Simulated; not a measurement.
## Al_Sr (0) in a 56-atom cell of SrAl2S4 (Cccm)

Aim: the structure, spin and electronic states of Al_Sr in SrAl2S4 (Cccm) with charge 0. The model is a cell of 56 host atoms with 1 Sr taken out and 1 Al put in.

Program: an electronic-structure code. Level of theory: plane-wave PAW DFT, PBEsol; relaxation and single points of a defect supercell. Results are calculated unless marked as measured.

### Step 1. Starting point

The cell holds 56 atoms: 7 Sr, 17 Al and 32 S. Its edges and angles: a = 14.695 Å, b = 11.978 Å, c = 11.937 Å, α = 75.8°, β = 52.2°, γ = 52.0°. It derives from SrAl2S4 (space group Cccm). Nearest the centre at fractional (0.875, 0.375, 0.125): Al3 at 0.00 Å, S31 at 3.07 Å, S27 at 3.07 Å, S35 at 3.07 Å, S38 at 3.07 Å, S47 at 3.11 Å, S43 at 3.11 Å, S44 at 3.11 Å.

Known beforehand: the electronic dielectric constant, (5.15, 4.65, 4.64), and the static one, (9.32, 8.46, 7.92), from a response run on this crystal (DFPT, PBEsol) at that run's own cell.

The cell's shortest repeat is 11.8 Å.

Spin is on, and the cell's moment is fixed at 1 μB.

### Step 2. Relaxation, PBEsol

Random displacements of about 0.05 Å break the site symmetry at the start, so that the relaxation can reach a distorted minimum if there is one. Forces are taken at one point at (¼, ¼, ¼). The electron count is odd, so at least one spin is unpaired; this run locks the moment at 1 μB.

Input file q0_M1.relax/input.yaml:

```yaml
crystal:
  lattice:
    - [0.0, 10.36681709, 10.41477452]
    - [5.91708563, 0.0, 10.41477452]
    - [5.91708563, 10.36681709, 0.0]
  atoms:
    - { symbol: Sr, position: [0.375, 0.875, 0.125] }
    - { symbol: Sr, position: [0.375, 0.875, 0.625] }
    - { symbol: Sr, position: [0.875, 0.375, 0.125] }
    - { symbol: Sr, position: [0.875, 0.375, 0.625] }
    - { symbol: Sr, position: [0.125, 0.625, 0.375] }
    - { symbol: Sr, position: [0.125, 0.625, 0.875] }
    - { symbol: Sr, position: [0.625, 0.125, 0.375] }
    - { symbol: Sr, position: [0.625, 0.125, 0.875] }
    - { symbol: Al, position: [0.11860939, 0.88139061, 0.11981368] }
    - { symbol: Al, position: [0.11860939, 0.88139061, 0.61981368] }
    - { symbol: Al, position: [0.61860939, 0.38139061, 0.11981368] }
    - { symbol: Al, position: [0.61860939, 0.38139061, 0.61981368] }
    - { symbol: Al, position: [0.38139061, 0.61860939, 0.38018632] }
    - { symbol: Al, position: [0.38139061, 0.61860939, 0.88018632] }
    - { symbol: Al, position: [0.88139061, 0.11860939, 0.38018632] }
    - { symbol: Al, position: [0.88139061, 0.11860939, 0.88018632] }
    - { symbol: Al, position: [0.36981368, 0.13018632, 0.36860939] }
    - { symbol: Al, position: [0.36981368, 0.13018632, 0.86860939] }
    - { symbol: Al, position: [0.86981368, 0.63018632, 0.36860939] }
    - { symbol: Al, position: [0.86981368, 0.63018632, 0.86860939] }
    - { symbol: Al, position: [0.13018632, 0.36981368, 0.13139061] }
    - { symbol: Al, position: [0.13018632, 0.36981368, 0.63139061] }
    - { symbol: Al, position: [0.63018632, 0.86981368, 0.13139061] }
    - { symbol: Al, position: [0.63018632, 0.86981368, 0.63139061] }
    - { symbol: S, position: [0.32363615, 0.67636385, 0.09106717] }
    - { symbol: S, position: [0.32363615, 0.67636385, 0.59106717] }
    - { symbol: S, position: [0.82363615, 0.17636385, 0.09106717] }
    - { symbol: S, position: [0.82363615, 0.17636385, 0.59106717] }
    - { symbol: S, position: [0.17636385, 0.82363615, 0.40893283] }
    - { symbol: S, position: [0.17636385, 0.82363615, 0.90893283] }
    - { symbol: S, position: [0.67636385, 0.32363615, 0.40893283] }
    - { symbol: S, position: [0.67636385, 0.32363615, 0.90893283] }
    - { symbol: S, position: [0.34106717, 0.15893283, 0.07363615] }
    - { symbol: S, position: [0.34106717, 0.15893283, 0.57363615] }
    - { symbol: S, position: [0.84106717, 0.65893283, 0.07363615] }
    - { symbol: S, position: [0.84106717, 0.65893283, 0.57363615] }
    - { symbol: S, position: [0.15893283, 0.34106717, 0.42636385] }
    - { symbol: S, position: [0.15893283, 0.34106717, 0.92636385] }
    - { symbol: S, position: [0.65893283, 0.84106717, 0.42636385] }
    - { symbol: S, position: [0.65893283, 0.84106717, 0.92636385] }
    - { symbol: S, position: [0.41743096, 0.91743096, 0.33256904] }
    - { symbol: S, position: [0.41743096, 0.91743096, 0.83256904] }
    - { symbol: S, position: [0.91743096, 0.41743096, 0.33256904] }
    - { symbol: S, position: [0.91743096, 0.41743096, 0.83256904] }
    - { symbol: S, position: [0.08256904, 0.08256904, 0.16743096] }
    - { symbol: S, position: [0.08256904, 0.08256904, 0.66743096] }
    - { symbol: S, position: [0.58256904, 0.58256904, 0.16743096] }
    - { symbol: S, position: [0.58256904, 0.58256904, 0.66743096] }
    - { symbol: S, position: [0.08256904, 0.58256904, 0.16743096] }
    - { symbol: S, position: [0.08256904, 0.58256904, 0.66743096] }
    - { symbol: S, position: [0.58256904, 0.08256904, 0.16743096] }
    - { symbol: S, position: [0.58256904, 0.08256904, 0.66743096] }
    - { symbol: S, position: [0.41743096, 0.41743096, 0.33256904] }
    - { symbol: S, position: [0.41743096, 0.41743096, 0.83256904] }
    - { symbol: S, position: [0.91743096, 0.91743096, 0.33256904] }
    - { symbol: S, position: [0.91743096, 0.91743096, 0.83256904] }
  supercell: [1, 1, 1]
  defects: [{ substitution: { at: 2, symbol: Al } }]
basis:
  ecutwfc: 420
  xc_grid: 2
hamiltonian:
  xc: pbesol
kpoints:
  mp_grid: { grid: [1, 1, 1], shift: [0.25, 0.25, 0.25] }
magnetization:
  spin_polarized: true
  initial_magnetization: 1
  spin_locking: { lock_magnetization: hard }
scf:
  occupations: { method: fixed }
  max_iter: 80
output:
  forces: true
  charged_corrections: { epsilon: [5.15, 4.65, 4.64], static_epsilon: [9.32, 8.46, 7.92] }
relax:
  f_tol: 0.02
  max_steps: 80
  random_displacement: { amplitude: 0.05, seed: 5271 }
checkpoint:
  write: "../q0_M1.relax.run"
  compress: false
  write_wavefunctions: true
  write_every: 100000
```

Launch:

```
$ dft run input.yaml --threads 4 --pin off --max-ram 7536MiB --backend cpu --events-out ev --progress --plain --runs-dir out
```

Numbers of over 12 decimals in the logs are rounded to 6 here.

Log:

```text
[... repeated set-up lines and file paths are left out, and long positions are rounded to six places ...]
Engine: dft, aarch64-unknown-linux-gnu
Pseudopotentials: kind: paw
Pseudopotential: Sr, paw, valence charge 10, recommended cutoff 420 eV (normal), Sr.paw
Pseudopotential: Al, paw, valence charge 3, recommended cutoff 420 eV (normal), Al.paw
Pseudopotential: S, paw, valence charge 6, recommended cutoff 420 eV (normal), S.paw
Functional definition: PBEsol
  exchange = pbesol_x
  correlation = pbesol_c
Crystal: 56 atoms, lattice volume = 1277.713 Å³
Basis set: ecut = 420 eV, 24919 PW (Γ), exchange–correlation on 200×162×160 points (8 copies of the dense FFT grid, shifted against one another)
Bands: 213, of which v1, the nominal top of the filled ones, is band 157 counted from 1 (156 counted from 0)
Symmetry: 1 space group operations
k-points: 1
Non-local potential: Sr, projectors of the file, l = 0: 3, l = 1: 2, l = 2: 2
Non-local potential: Al, projectors of the file, l = 0: 2, l = 1: 2, l = 2: 1
Non-local potential: S, projectors of the file, l = 0: 2, l = 1: 2, l = 2: 2
PAW form: soft (Blöchl's): semilocal exchange-correlation on the pseudo side does not see the compensation charge
PAW frozen core: Sr, regenerated for the run's functional, and the local potential with it (the file was generated under x = pbe(κ = 0.804, μ = 0.219515), c = pbe(β = 0.066725))
PAW frozen core: Al, regenerated for the run's functional, and the local potential with it (the file was generated under x = pbe(κ = 0.804, μ = 0.219515), c = pbe(β = 0.066725))
PAW frozen core: S, regenerated for the run's functional, and the local potential with it (the file was generated under x = pbe(κ = 0.804, μ = 0.219515), c = pbe(β = 0.066725))
PAW one-centre angular grid: Sr, 110 points (default); XC on 64 Gauss nodes
PAW one-centre angular grid: Al, 110 points (default); XC on 64 Gauss nodes
PAW one-centre angular grid: S, 110 points (default); XC on 64 Gauss nodes
Initial density: superposition of atomic densities (chi_scale 0.1, normalization cell, long waves kept (reshape's long-wave potential 0.20 eV rms))
Starting moments: Σ|m| = 1 μB on 56 of 56 sites
Initial wavefunctions: pseudopotential atomic-orbital guess
Functional: x = pbesol(κ = 0.804, μ = 0.123457), c = pbesol(β = 0.046)
SCF iter   1: F=—  HF=-61768.828519 eV  |F-HF|=—  |Δ(HF+E_count)|=         —  Δρ=1.93e-2 (↑1.84e-2 ↓1.93e-2)  dr2=3.88e1  dr2_m=4.05e-2  M=1.000 μB ∫|m|=1.009 μB  β_m=0.30  ethr=3.10e-3  ⟨swp⟩=8.0  Hψ=1552  notcnv=0  defer=108
preconditioner: auto → Resta (q_TF=auto, 2.158 Å⁻¹)  ε∞=4.0  [insulator: Δε(μ)=1.039 eV  Ē_g=9.623 eV  n_scr=192 (ndim 8)  ℏωp=16.7 eV  f_vac=0.001  ε∞_Penn≈4.0]
spin=Collinear: Resta preconditioning applied to the charge; magnetization (m = ρ↑ − ρ↓) channel mixes plain (no charge-response kernel on spin).
SCF iter   2: F=—  HF=-61761.945306 eV  |F-HF|=—  |Δ(HF+E_count)|=    6.88e0  Δρ=1.35e-2 (↑1.30e-2 ↓1.35e-2)  dr2=1.79e1  dr2_m=2.06e-2  M=1.000 μB ∫|m|=1.012 μB  β_m=0.62  ethr=3.10e-3  ⟨swp⟩=4.0  Hψ=773  notcnv=0  defer=108
SCF iter   3: F=—  HF=-61755.874605 eV  |F-HF|=—  |Δ(HF+E_count)|=    6.07e0  Δρ=2.61e-3 (↑2.61e-3 ↓2.61e-3)  dr2=4.54e-1  dr2_m=2.51e-4  M=1.000 μB ∫|m|=1.096 μB  β_m=0.76  ethr=3.10e-3  ⟨swp⟩=4.5  Hψ=1290  notcnv=0  defer=103
SCF iter   4: F=—  HF=-61755.859254 eV  |F-HF|=—  |Δ(HF+E_count)|=   1.54e-2  Δρ=7.59e-4 (↑7.21e-4 ↓7.59e-4)  dr2=4.86e-2  dr2_m=7.30e-5  M=1.000 μB ∫|m|=1.041 μB  β_m=0.81  ethr=1.45e-4  ⟨swp⟩=5.0  Hψ=794  notcnv=0  defer=108
SCF iter   5: F=—  HF=-61755.875929 eV  |F-HF|=—  |Δ(HF+E_count)|=   1.67e-2  Δρ=2.19e-4 (↑2.12e-4 ↓2.19e-4)  dr2=5.66e-3  dr2_m=5.11e-6  M=1.000 μB ∫|m|=1.040 μB  β_m=0.90  ethr=1.55e-5  ⟨swp⟩=4.0  Hψ=540  notcnv=0  defer=109
SCF iter   6: F=—  HF=-61755.885049 eV  |F-HF|=—  |Δ(HF+E_count)|=   9.12e-3  Δρ=7.97e-5 (↑7.93e-5 ↓7.97e-5)  dr2=9.31e-4  dr2_m=3.02e-7  M=1.000 μB ∫|m|=1.040 μB  β_m=0.95  ethr=1.81e-6  ⟨swp⟩=3.0  Hψ=578  notcnv=0  defer=109
SCF iter   7: F=—  HF=-61755.887173 eV  |F-HF|=—  |Δ(HF+E_count)|=   2.12e-3  Δρ=2.75e-5 (↑2.69e-5 ↓2.75e-5)  dr2=8.78e-5  dr2_m=6.38e-8  M=1.000 μB ∫|m|=1.040 μB  β_m=0.98  ethr=2.97e-7  ⟨swp⟩=3.0  Hψ=627  notcnv=0  defer=109
SCF iter   8: F=—  HF=-61755.887356 eV  |F-HF|=—  |Δ(HF+E_count)|=   1.83e-4  Δρ=1.04e-5 (↑1.03e-5 ↓1.04e-5)  dr2=1.03e-5  dr2_m=6.97e-9  M=1.000 μB ∫|m|=1.040 μB  β_m=0.99  ethr=2.80e-8  ⟨swp⟩=2.0  Hψ=636  notcnv=0  defer=109
SCF iter   9: F=-61755.887371 eV  HF=-61755.887371 eV  |F-HF|=5.57e-8  |Δ(HF+E_count)|=   1.54e-5  Δρ=2.90e-6 (↑2.78e-6 ↓2.90e-6)  dr2=6.27e-7  dr2_m=7.64e-10  M=1.000 μB ∫|m|=1.040 μB  ethr=3.19e-9  ⟨swp⟩=4.0  Hψ=1202  notcnv=0
SCF 1 converged in 9 iterations: F = -61755.887371 eV  dr2 = 6.27e-7
  greatest PAW one-centre occupation: 0.986 electrons in one spin orbital (limit 2), on the Sr atom at site 0 (counted from 0), in its partial waves of l = 0
relax step   1: F+E_penalty+E_count = -61755.88737112 eV  Δ(F+E_penalty+E_count) = +0.000e0 eV  max|allowed force component| = 1.082e0 eV/Å  Δτ_max = 0.0000 Å  (9 SCF iters, dr2 threshold 1.00e-5 eV, accepted)
[... the SCF cycles and remarks between the steps are left out from here to the last step ...]
relax step   2: F+E_penalty+E_count = -61756.45117406 eV  Δ(F+E_penalty+E_count) = -5.638e-1 eV  max|allowed force component| = 3.904e-1 eV/Å  Δτ_max = 0.1726 Å  (6 SCF iters, dr2 threshold 7.32e-5 eV, accepted)
relax step   3: F+E_penalty+E_count = -61756.63834022 eV  Δ(F+E_penalty+E_count) = -1.872e-1 eV  max|allowed force component| = 1.540e-1 eV/Å  Δτ_max = 0.2000 Å  (7 SCF iters, dr2 threshold 9.52e-6 eV, accepted)
relax step   4: F+E_penalty+E_count = -61756.71407801 eV  Δ(F+E_penalty+E_count) = -7.574e-2 eV  max|allowed force component| = 1.515e-1 eV/Å  Δτ_max = 0.2000 Å  (7 SCF iters, dr2 threshold 3.08e-6 eV, accepted)
relax step   5: F+E_penalty+E_count = -61756.73476716 eV  Δ(F+E_penalty+E_count) = -2.069e-2 eV  max|allowed force component| = 1.843e-1 eV/Å  Δτ_max = 0.1954 Å  (7 SCF iters, dr2 threshold 3.57e-6 eV, accepted)
relax step   6: F+E_penalty+E_count = -61756.76017288 eV  Δ(F+E_penalty+E_count) = -2.541e-2 eV  max|allowed force component| = 5.860e-2 eV/Å  Δτ_max = 0.1979 Å  (6 SCF iters, dr2 threshold 3.29e-5 eV, accepted)
relax step   7: F+E_penalty+E_count = -61756.76424118 eV  Δ(F+E_penalty+E_count) = -4.068e-3 eV  max|allowed force component| = 2.774e-2 eV/Å  Δτ_max = 0.0239 Å  (7 SCF iters, accepted)
relax step   8: F+E_penalty+E_count = -61756.76476118 eV  Δ(F+E_penalty+E_count) = -5.200e-4 eV  max|allowed force component| = 2.560e-2 eV/Å  Δτ_max = 0.0165 Å  (6 SCF iters, accepted)
SCF iter   1: F=—  HF=-61756.763896 eV  |F-HF|=—  |Δ(HF+E_count)|=         —  Δρ=1.29e-4 (↑1.27e-4 ↓1.29e-4)  dr2=1.07e-3  dr2_m=1.08e-6  M=1.000 μB ∫|m|=1.047 μB  β_m=0.30  ethr=5.28e-6  ⟨swp⟩=6.0  Hψ=1171  notcnv=0  defer=109
SCF iter   2: F=—  HF=-61756.763759 eV  |F-HF|=—  |Δ(HF+E_count)|=   1.36e-4  Δρ=9.06e-5 (↑8.96e-5 ↓9.06e-5)  dr2=4.68e-4  dr2_m=5.58e-7  M=1.000 μB ∫|m|=1.047 μB  β_m=0.60  ethr=3.42e-7  ⟨swp⟩=1.0  Hψ=442  notcnv=0  defer=109
SCF iter   3: F=—  HF=-61756.763644 eV  |F-HF|=—  |Δ(HF+E_count)|=   1.16e-4  Δρ=1.58e-5 (↑1.55e-5 ↓1.58e-5)  dr2=1.39e-5  dr2_m=3.09e-8  M=1.000 μB ∫|m|=1.047 μB  β_m=0.68  ethr=1.50e-7  ⟨swp⟩=2.0  Hψ=623  notcnv=0  defer=108
SCF iter   4: F=—  HF=-61756.764626 eV  |F-HF|=—  |Δ(HF+E_count)|=   9.82e-4  Δρ=3.63e-6 (↑3.63e-6 ↓3.43e-6)  dr2=6.23e-7  dr2_m=4.06e-9  M=1.000 μB ∫|m|=1.047 μB  β_m=0.78  ethr=4.44e-9  ⟨swp⟩=2.0  Hψ=564  notcnv=0  defer=99
SCF iter   5: F=-61756.764626 eV  HF=-61756.764626 eV  |F-HF|=5.28e-8  |Δ(HF+E_count)|=   3.14e-7  Δρ=1.02e-6 (↑1.00e-6 ↓1.02e-6)  dr2=6.34e-8  dr2_m=2.05e-10  M=1.000 μB ∫|m|=1.047 μB  ethr=3.19e-11  ⟨swp⟩=4.5  Hψ=1293  notcnv=0
SCF 9 converged in 5 iterations: F = -61756.764626 eV  dr2 = 6.34e-8
relax step   9: F+E_penalty+E_count = -61756.76462611 eV  Δ(F+E_penalty+E_count) = +1.351e-4 eV  max|allowed force component| = 1.990e-2 eV/Å  Δτ_max = 0.0077 Å  (5 SCF iters, accepted)
NSCF: frozen V_eff on 1 k-points
the band table was solved once a step of the walk had ended and its energy, with any forces and stress, was formed, with the checks that follow a solve (2369 applications of the Hamiltonian). They found nothing against the state; [...]
SCF converged after 5 iterations
Magnetization: 1.0000 μB (157.0000 up, 156.0000 down)
Absolute magnetization: 1.0468 μB (∫|ρ↑−ρ↓|, with the PAW one-centre terms)
Spin contamination: 0.0028 ħ² per cell (⟨S²⟩ above its minimum at these occupations)
Per-site moments (μB) at R_I (Å): [(0.00208229, 1.249357), (0.000142335, 1.261552), (0.302110, 1.080285), [... 53 left out ...]
Free energy (F): -61756.764626 eV
Harris-Foulkes:  -61756.764626 eV  (|F-HF|=5.28e-8)
Internal energy: -61756.764626 eV  (E = F + TS)
E sigma→0 (E₀):  -61756.764626 eV
Fermi energy:    5.647183 (↑ 5.647183, ↓ 4.269904) eV
--- Per-component energies (eV) ---
  E_band       = -911.403186
  E_kinetic    = 5552.398417
  E_local      = -9759.259847  (includes V_loc(G=0)·N_el)
  E_nonlocal   = 2509.661797
  E_hartree    = 2871.846563
  E_xc         = -4964.305177
  E_vxc        = -4444.270200  (∫ρ·V_xc dr)
  E_paw        = -44936.944047  (= ΣΔE_a)
  E_vpaw       = -513.626731  (= ΣTr[D̂ρ^β])
  E_aug_tail   = 0.000000  (compensation charges beyond the density's cutoff)
  E_ewald      = -13033.410505
  E_core_change = 3.248173  (= ΣΔE_core)
  E_smearing   = -0.000000  (= −TS)
  E_closure    = -0.000000  (closes the sum)
  Σ components = -61756.764626   (vs F -61756.764626, Δ=0.00e0)
--- Forces (eV/Å), atoms counted from 1 ---
  atom   1  Sr     0.00150136    -0.00055683     0.00049876
  atom   2  Sr     0.00075379     0.00787456    -0.00328022
  atom   3  Al     0.00104783    -0.00517426    -0.00071554
  [... 17 atoms left out ...]
  atom  21  Al     0.00313502     0.00172806    -0.00548306
  [... 5 atoms left out ...]
  atom  27  S      0.00009808     0.00426531     0.00263962
  [... 3 atoms left out ...]
  atom  31  S     -0.00510660    -0.00254091    -0.00223421
  [... 3 atoms left out ...]
  atom  35  S      0.00522438    -0.00153099    -0.00208282
  [... 2 atoms left out ...]
  atom  38  S     -0.00007671     0.00266107     0.00381435
  [... 4 atoms left out ...]
  atom  43  S     -0.01512782     0.00752027    -0.00015566
  atom  44  S     -0.01590532     0.00736711     0.00424611
  atom  45  S      0.01372019     0.00499160     0.00186697
  [... 1 atom left out ...]
  atom  47  S      0.01990384     0.00680964    -0.00226883
  [... 9 atoms left out ...]
  max |Σ_I F_I| component: 4.96e-5 eV/Å
--- Band table (eV) ---
  k-point 0 ↑: bands = ["-29.3108", "-29.3055", "-29.2645", "-29.2631", [... 205 left out ...] "10.4975", "10.5449", "10.6032", "10.6490"]
  k-point 0 ↓: bands = ["-29.3107", "-29.3054", "-29.2640", "-29.2625", [... 205 left out ...] "10.5428", "10.5840", "10.6287", "10.6606"]
--- Relaxed structure (9 steps of the walk, 9 accepted, 0 SCFs on fresh bases) ---
  F+E_penalty+E_count = -61756.76462611 eV   max|allowed force component| = 1.990e-2 eV/Å
  atoms:
    - { symbol: Sr, position: [0.377850, 0.873364, 0.122776] }
    - { symbol: Sr, position: [0.382131, 0.868500, 0.616965] }
    - { symbol: Al, position: [0.934009, 0.316040, 0.064694] }
    [... 17 atoms left out ...]
    - { symbol: Al, position: [0.121533, 0.366840, 0.140040] }
    [... 5 atoms left out ...]
    - { symbol: S, position: [0.833627, 0.187229, 0.082470] }
    [... 3 atoms left out ...]
    - { symbol: S, position: [0.667683, 0.332752, 0.409243] }
    [... 3 atoms left out ...]
    - { symbol: S, position: [0.840796, 0.659483, 0.081342] }
    [... 2 atoms left out ...]
    - { symbol: S, position: [0.145289, 0.334272, 0.937215] }
    [... 4 atoms left out ...]
    - { symbol: S, position: [0.910673, 0.417894, 0.340886] }
    - { symbol: S, position: [0.925543, 0.405882, 0.845772] }
    - { symbol: S, position: [0.072720, 0.096793, 0.153624] }
    [... 1 atom left out ...]
    - { symbol: S, position: [0.581459, 0.590971, 0.164601] }
    [... 9 atoms left out ...]
```

Run time: 3.3 min. Hardware: 4 threads of Arm Neoverse V1, shared host; peak memory 3.1 GiB; 13 min of CPU time.

The steps of the relaxation:

```tsv
step	energy less that of the first step (eV)	largest force component (eV/Å)
1	0.0000	1.0823
2	-0.5638	0.3904
3	-0.7510	0.1540
4	-0.8267	0.1515
5	-0.8474	0.1843
6	-0.8728	0.0586
7	-0.8769	0.0277
8	-0.8774	0.0256
9	-0.8773	0.0199
```

The atoms that moved most (Å, from the sites as typed, ahead of the random displacement, the mean shift of all atoms taken out):

```tsv
atom	dx	dy	dz	length
Al3	-0.704	-0.008	-0.004	0.704
S45	0.005	-0.240	0.041	0.244
S44	0.012	0.226	-0.040	0.230
S38	0.026	-0.024	-0.217	0.220
S27	0.015	0.020	0.213	0.214
Al15	0.049	-0.136	0.044	0.151
Al20	0.050	0.133	-0.038	0.147
Al21	0.036	0.005	-0.126	0.131
```

The largest force component ends at 0.0199 eV/Å, within the tolerance of 0.02 eV/Å. The energy fell by 0.88 eV, counted from the randomly displaced start.

Neighbours of Al3 at the end:

```tsv
atom	distance (Å)
S44	2.619
S27	2.620
S45	2.621
S38	2.624
S35	3.459
S31	3.462
S47	3.526
S43	3.542
```

[end of part 1 of 2]

[Logs are printed without paths, hosts, clocks, repeated set-up lines and the standing remarks that a program may print on its own settings, such as how far it seeks lower states.]

[Hosts, paths, dates, database ids (printed as entryN), source tags and the programs' standing remarks are cut or masked in the printed files.]

[A defect's name tells the site on which it was built; relaxed atoms can leave that site.]

[For some hosts the program warned that the k-mesh of the response run may be too coarse for force constants and the static dielectric constant; such warnings are not shown here.]
